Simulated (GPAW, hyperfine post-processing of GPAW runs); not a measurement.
# LiMnF4: isotropic lines and sites in a paramagnetic 19F spectrum

Calculated values: DFT, revPBE+U, plane-wave PAW, GPAW setups, collinear spin, scalar-relativistic (GPAW), contact and point-dipole shifts scaled to 340 K with Θ = 0 K (a pure Curie law); spin-only moments, above the ordering temperature.

```xyz
12
Lattice="-3.1752 3.1752 3.5227 3.1752 -3.1752 3.5227 3.1752 3.1752 -3.5227" Properties=species:S:1:pos:R:3 pbc="T T T"
Mn    0.0000    0.0000    0.0000
Mn    0.0000    3.1752    1.7613
F     4.4994    0.0000    0.3792
F     3.1752    1.3242    3.1435
F     3.1752   -1.3242    3.1435
F     1.8510    0.0000    0.3792
F     1.3242    0.0000    4.9048
F     0.0000    1.3242    2.1405
F     3.1752    1.8510   -1.3821
F     1.8510    3.1752    1.3821
Li    3.1752    0.0000    1.7613
Li    0.0000    0.0000    3.5227
```

19F MAS at 2.35 T (94.2 MHz), 62.5 kHz, 340 K; contact and dipolar shift alone, no orbital or quadrupolar part; lines under 1.5 % of the strongest are left out. Lines of the NMR spectrum (strongest = 100):

```csv
position (ppm),intensity
4498.1,5.6
5161.7,20
5825.3,53
6488.9,100
7152.5,78
7816.1,64
8479.7,34
9143.3,38
9807.0,47
10470.6,36
11134.2,19
11797.8,7.2
12461.4,2.2
```

**Question.** Which lines are isotropic ones rather than spinning sidebands, and which F atoms give them?

Sidebands are spaced by 664 ppm (the spinning rate over the resonance of 94.2 MHz). An isotropic line need not be the tallest: it is the area-weighted centre of its own family of sidebands, and the one that stays put when the rate is changed. Isotropic shifts: 7816 ppm for atom 3 and the 7 atoms equivalent to it (bonded to 2 Mn at 1.89 to 2.52 Å), reduced anisotropy 3799 ppm.

Run time: 63 s on 4 MPI ranks of Arm Neoverse V1, shared host (GPAW, SCF, revPBE+U, spin-polarised, LiMnF4, 12 atoms, k-mesh 4×4×4, cutoff 500 eV).

[Logs are printed without paths, hosts, clocks, repeated set-up lines and the standing remarks that a program may print on its own settings, such as how far it seeks lower states.]

[Hosts, paths, dates, database ids (printed as entryN), source tags and the programs' standing remarks are cut or masked in the printed files.]
